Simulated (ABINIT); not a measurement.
# Quasiparticle gap of Mg2Si (Fm-3m) in ABINIT

Wanted: ground state, empty states, screening and self-energy for Mg2Si (Fm-3m).

Main program and level: ABINIT 10.8.3; LDA and many-body steps on it, plane waves.

This is a report of a sequence of runs, with most program output left out.

### Step 1. Starting point

Symmetry: Fm-3m, No. 225, cubic system. Conventional cell: a = 6.350 Å, b = 6.350 Å, c = 6.350 Å, α = 90.00°, β = 90.00°, γ = 90.00°. Mg has 4 Si at 2.75 Å nearest. Nearest to Si lie 8 Mg at 2.75 Å. Farther neighbours are not listed.

Coordinates:

```cif
data_structure
_symmetry_space_group_name_H-M 'P 1'
_symmetry_Int_Tables_number 1
_cell_length_a 4.4901
_cell_length_b 4.4901
_cell_length_c 4.4901
_cell_angle_alpha 60.000
_cell_angle_beta 60.000
_cell_angle_gamma 60.000
_cell_volume 64.01
loop_
_atom_site_label
_atom_site_type_symbol
_atom_site_fract_x
_atom_site_fract_y
_atom_site_fract_z
_atom_site_occupancy
Mg1 Mg 0.25000 0.25000 0.25000 1
Mg2 Mg 0.75000 0.75000 0.75000 1
Si3 Si 0.00000 0.00000 0.00000 1
```

The cell and positions come from the Crystallography Open Database and are kept as given unless a step says otherwise.

### Step 2. Ground state

This step: ABINIT 10.8.3; DFT, LDA, plane waves, norm-conserving pseudopotentials.

The ground-state density comes first.

The input, run.abi:

```
acell 3*1.0 Angstrom
rprim 
  -0.000000000000 3.175000000000 3.175000000000
  3.175000000000 -0.000000000000 3.175000000000
  3.175000000000 3.175000000000 -0.000000000000
ntypat 2
znucl 12 14
natom 3
typat 1 1 2
xred 
  0.250000000000 0.250000000000 0.250000000000
  0.750000000000 0.750000000000 0.750000000000
  0.000000000000 0.000000000000 0.000000000000
pp_dirpath "pseudos"
pseudos "Mg.upf, Si.upf"
ecut 38
ngkpt 6 6 6
nshiftk 1
shiftk 0 0 0
kptopt 1
chksymbreak 0
nband 17
occopt 1
tolvrs 1e-10
nstep 60
prtwf 0
indata_prefix "in"
outdata_prefix "out"
tmpdata_prefix "tmp"
```

Command:

```sh
> OMP_NUM_THREADS=1 mpirun -n 4 abinit run.abi > log
```

It took 11 s on 4 MPI ranks of Arm Neoverse V1, shared host; peak memory 0.34 GiB.

Numbers from this step:

- total energy: -3342.6108 eV
- gap: 0.1581 eV
- k of the valence top: 0, 0, 0
- k of the conduction bottom: 0.5, 0.5, 0
- least direct gap: 1.714 eV
- pressure: -2.889 GPa

The gap is indirect, with the least direct gap 1.56 eV higher.

The cutoff was set for levels, not for stress, so the pressure can be off by some GPa.

### Step 3. Bands along the symmetry lines

The cheap functional maps the bands first; the places of the edges decide which points the dearer methods must see.

The input, run.abi:

```
acell 3*1.0 Angstrom
rprim 
  -0.000000000000 3.175000000000 3.175000000000
  3.175000000000 -0.000000000000 3.175000000000
  3.175000000000 3.175000000000 -0.000000000000
ntypat 2
znucl 12 14
natom 3
typat 1 1 2
xred 
  0.250000000000 0.250000000000 0.250000000000
  0.750000000000 0.750000000000 0.750000000000
  0.000000000000 0.000000000000 0.000000000000
pp_dirpath "pseudos"
pseudos "Mg.upf, Si.upf"
ecut 38
iscf -2
irdden 1
kptopt 0
nkpt 50
kpt 
  0.00000000 0.00000000 0.00000000
  0.06250000 0.00000000 0.06250000
  0.12500000 0.00000000 0.12500000
  0.18750000 0.00000000 0.18750000
  0.25000000 0.00000000 0.25000000
  0.31250000 0.00000000 0.31250000
  0.37500000 0.00000000 0.37500000
  0.43750000 0.00000000 0.43750000
  0.50000000 0.00000000 0.50000000
  0.51562500 0.03125000 0.51562500
  0.53125000 0.06250000 0.53125000
  0.54687500 0.09375000 0.54687500
  0.56250000 0.12500000 0.56250000
  0.57812500 0.15625000 0.57812500
  0.59375000 0.18750000 0.59375000
  0.60937500 0.21875000 0.60937500
  0.62500000 0.25000000 0.62500000
  0.37500000 0.37500000 0.75000000
  0.32812500 0.32812500 0.65625000
  0.28125000 0.28125000 0.56250000
  0.23437500 0.23437500 0.46875000
  0.18750000 0.18750000 0.37500000
  0.14062500 0.14062500 0.28125000
  0.09375000 0.09375000 0.18750000
  0.04687500 0.04687500 0.09375000
  0.00000000 0.00000000 0.00000000
  0.06250000 0.06250000 0.06250000
  0.12500000 0.12500000 0.12500000
  0.18750000 0.18750000 0.18750000
  0.25000000 0.25000000 0.25000000
  0.31250000 0.31250000 0.31250000
  0.37500000 0.37500000 0.37500000
  0.43750000 0.43750000 0.43750000
  0.50000000 0.50000000 0.50000000
  0.50000000 0.46875000 0.53125000
  0.50000000 0.43750000 0.56250000
  0.50000000 0.40625000 0.59375000
  0.50000000 0.37500000 0.62500000
  0.50000000 0.34375000 0.65625000
  0.50000000 0.31250000 0.68750000
  0.50000000 0.28125000 0.71875000
  0.50000000 0.25000000 0.75000000
  0.50000000 0.21875000 0.71875000
  0.50000000 0.18750000 0.68750000
  0.50000000 0.15625000 0.65625000
  0.50000000 0.12500000 0.62500000
  0.50000000 0.09375000 0.59375000
  0.50000000 0.06250000 0.56250000
  0.50000000 0.03125000 0.53125000
  0.50000000 0.00000000 0.50000000
istwfk *1
nband 22
nbdbuf 5
tolwfr 1e-07
nstep 50
prtwf 0
prtvol 0
indata_prefix "in"
outdata_prefix "out"
tmpdata_prefix "tmp"
```

The job ended after 16 s (4 MPI ranks; peak memory 0.35 GiB).

This step gave:

- gap: 0.1581 eV
- k of the valence top: 0, 0, 0
- k of the conduction bottom: 0.5, 0, 0.5
- least direct gap: 1.714 eV

The gap is 0.158 eV, as in the run before at this level.

Electronic bands along the path, in eV, zero at the top of the highest filled band:

```csv
point,band 9,band 10,band 11,band 12,band 13,band 14,band 15,band 16
Γ,-9.14,0.00,0.00,0.00,1.71,2.50,2.50,2.50
halfway,-8.41,-2.46,-1.26,-1.26,1.12,1.74,4.73,4.73
X,-7.14,-4.48,-1.96,-1.96,0.16,0.30,7.83,7.83
halfway,-7.13,-4.37,-2.62,-1.87,0.32,1.19,6.99,7.18
U,-7.16,-4.05,-3.47,-1.64,0.62,2.92,5.82,5.97
jump to K,-7.16,-4.05,-3.47,-1.64,0.62,2.92,5.82,5.97
halfway,-8.34,-2.93,-1.99,-0.39,2.28,3.29,3.40,3.72
Γ,-9.14,0.00,0.00,0.00,1.71,2.50,2.50,2.50
halfway,-8.59,-2.82,-0.44,-0.44,1.53,2.97,2.97,4.72
L,-7.70,-4.79,-0.71,-0.71,1.12,2.51,2.51,4.91
halfway,-7.44,-4.41,-2.52,-1.48,2.11,2.31,4.45,5.00
W,-7.09,-3.64,-3.64,-2.67,2.65,3.48,3.48,3.83
halfway,-7.12,-4.26,-2.69,-2.38,1.13,1.41,5.80,5.93
X,-7.14,-4.48,-1.96,-1.96,0.16,0.30,7.83,7.83
```

### Step 4. Empty states on the mesh, 4×4×4 mesh, 328 bands

The sums over transitions need many empty states on a uniform mesh; this step solves for them.

The input, run.abi:

```
acell 3*1.0 Angstrom
rprim 
  -0.000000000000 3.175000000000 3.175000000000
  3.175000000000 -0.000000000000 3.175000000000
  3.175000000000 3.175000000000 -0.000000000000
ntypat 2
znucl 12 14
natom 3
typat 1 1 2
xred 
  0.250000000000 0.250000000000 0.250000000000
  0.750000000000 0.750000000000 0.750000000000
  0.000000000000 0.000000000000 0.000000000000
pp_dirpath "pseudos"
pseudos "Mg.upf, Si.upf"
ecut 38
ngkpt 4 4 4
nshiftk 1
shiftk 0 0 0
kptopt 1
chksymbreak 0
irdden 1
istwfk *1
nband 328
prtvol 0
optdriver 6
gwr_task "HDIAGO"
paral_kgb 0
occopt 1
indata_prefix "in"
outdata_prefix "out"
tmpdata_prefix "tmp"
```

It took 2.4 min on 4 MPI ranks; peak memory 5.3 GiB.

This step gave:

- gap: 0.1581 eV
- k of the valence top: 0, 0, 0
- k of the conduction bottom: 0.5, 0.5, 0
- least direct gap: 1.713 eV
- k points computed: 8
- lowest point of the top converged band, above the valence top: 152.6512 eV

On this mesh the gap is 0.158 eV.

### Step 5. Screening, 4×4×4 mesh, 320 bands, screening to 244.9 eV

The RPA dielectric matrix is built and inverted for each q.

This step: RPA screening on LDA, plane waves, norm-conserving pseudopotentials.

run.abi: that of step 4 with these lines changed.

```diff
@@ -21,10 +21,11 @@
 chksymbreak 0
-irdden 1
 istwfk *1
-nband 328
-prtvol 0
-optdriver 6
-gwr_task "HDIAGO"
-paral_kgb 0
 occopt 1
+irdwfk 1
+optdriver 3
+nband 320
+ecuteps 9
+inclvkb 2
+awtr 1
+symchi 1
 indata_prefix "in"
```

Elapsed: 4 min, on 4 MPI ranks; peak memory 2.8 GiB; 16 min of CPU time.

Numbers from this step:

```
ε∞ with local fields, on this mesh, along the program's q direction : 30.89
the same without local fields                                       : 35.11
plasma frequency                                                    : 22.74 eV
plane waves in the screening matrix                                 : 537
```

Local fields lower ε∞ by 12 %.

### Step 6. Self-energy, 4×4×4 mesh, 320 bands, screening to 244.9 eV

The self-energy is evaluated for the states that the input lists, and the levels follow from it, in one-shot runs by the linearised quasiparticle equation.

This step: G0W0 on LDA, plane waves, norm-conserving pseudopotentials.

run.abi: that of step 5 with these lines changed.

```diff
@@ -24,8 +24,19 @@
 irdwfk 1
-optdriver 3
+optdriver 4
 nband 320
+gwcalctyp 0
+ecutsigx 38
+symsigma 1
+nkptgw 3
+kptgw 
+  0.0000000000 0.0000000000 0.0000000000
+  0.5000000000 0.5000000000 0.0000000000
+  0.5000000000 0.0000000000 0.0000000000
+bdgw 
+  10 16
+  11 14
+  11 15
 ecuteps 9
-inclvkb 2
-awtr 1
-symchi 1
+irdscr 1
+ppmodel 1
 indata_prefix "in"
```

The job ended after 3.2 min (4 MPI ranks; peak memory 3.1 GiB).

This step gave:

```yaml
g0w0_gap_on_the_points_computed: 0.7210 eV
starting_gap_on_the_mesh: 0.1581 eV
k_of_the_valence_top: 0, 0, 0
k_of_the_conduction_bottom: 0.5, 0.5, 0
z_at_the_valence_top: 0.753
z_at_the_conduction_bottom: 0.776
least_direct_g0w0_gap_on_the_computed_points: 2.265 eV
```

The gap on the mesh goes from 0.16 eV to 0.72 eV, a correction of +0.56 eV.

Limits: finite bands, cutoff and mesh; coarse k mesh. v1 is the top filled band, c1 the lowest empty one. The levels before and after the correction (eV, zero at the valence-band top of each column):

```csv
,conduction bottom,valence top
Kohn-Sham,0.16,0.00
G0W0,0.72,0.00
```

```csv
,level,energy (eV)
Kohn-Sham,Γ v3-v1,0.000
Kohn-Sham,Γ c1,1.713
Kohn-Sham,Γ c2-c4,2.504
Kohn-Sham,(0.5 0.5 0) v2-v1,-1.956
Kohn-Sham,(0.5 0.5 0) c1,0.158
Kohn-Sham,(0.5 0.5 0) c2,0.299
G0W0,Γ v3-v1,0.000
G0W0,Γ c1,2.265
G0W0,Γ c2-c4,3.324
G0W0,(0.5 0.5 0) v2-v1,-1.888
G0W0,(0.5 0.5 0) c1,0.721
G0W0,(0.5 0.5 0) c2,1.098
```

### Step 7. Where the time went

Times are wall times on 4 MPI ranks of Arm Neoverse V1, shared host, good to a factor of about two.

```csv
step,time,share,memory (GiB)
ground state,11 s,2 %,0.34
bands along the symmetry lines,16 s,3 %,0.35
empty states on the mesh,2.4 min,24 %,5.3
screening,4 min,40 %,2.8
self-energy,3.2 min,31 %,3.1
```

### Step 8. What came out

| Property | Result |
| --- | --- |
| LDA gap | 0.16 eV, indirect |
| G0W0 gap on the mesh | 0.72 eV |
| GW settings | 4×4×4 mesh, 320 bands, screening to 244.9 eV, Godby-Needs plasmon pole |
| known limits | not at the basis limit; mesh may overstate the screening; coarse k mesh |

**Reading.** G0W0 moves the gap on the mesh from 0.16 eV to 0.72 eV (+0.56 eV), with Z of 0.75 and 0.78 at the edges. Local fields lower the RPA ε∞ on this mesh from 35.11 to 30.89. Only 3 of the mesh's irreducible points were corrected, so a valley elsewhere could overtake. Bands and cutoff are finite, so the gap is not at the basis limit. The miss can reach some tenths of an eV and take either sign; the mesh is an error of its own. In the G0W0 run levels were corrected at 3 k points alone, so a gap called «on the mesh» is the least over those, and an edge elsewhere would be missed. The 4×4×4 mesh is coarse for this cell, which bears on the long-range parts of exchange and screening. The RPA ε∞ on this mesh reaches over 25; with a narrow direct gap a coarse mesh can overstate it, and the correction is then too small.

[Paths, hosts, dates, memory and timing lines, banners, echoed tables and standing remarks are left out of the program output.]

[Logs are printed without paths, hosts, clocks, repeated set-up lines and the standing remarks that a program may print on its own settings, such as how far it seeks lower states.]

[Runs of the session that timed out or met a known fault of the program may be left out.]

[Hosts, paths, dates, database ids (printed as entryN), source tags and the programs' standing remarks are cut or masked in the printed files.]

[G0W0 gaps are taken among the corrected bands and points alone; a level outside them can change the order at an edge.]

[Where the unnamed code stands beside ABINIT at settings called matched, ABINIT's density can come from a denser mesh and the files from another edition; pairs whose starting gaps differed by over 0.03 eV were left out, so agreement reads better than it is.]
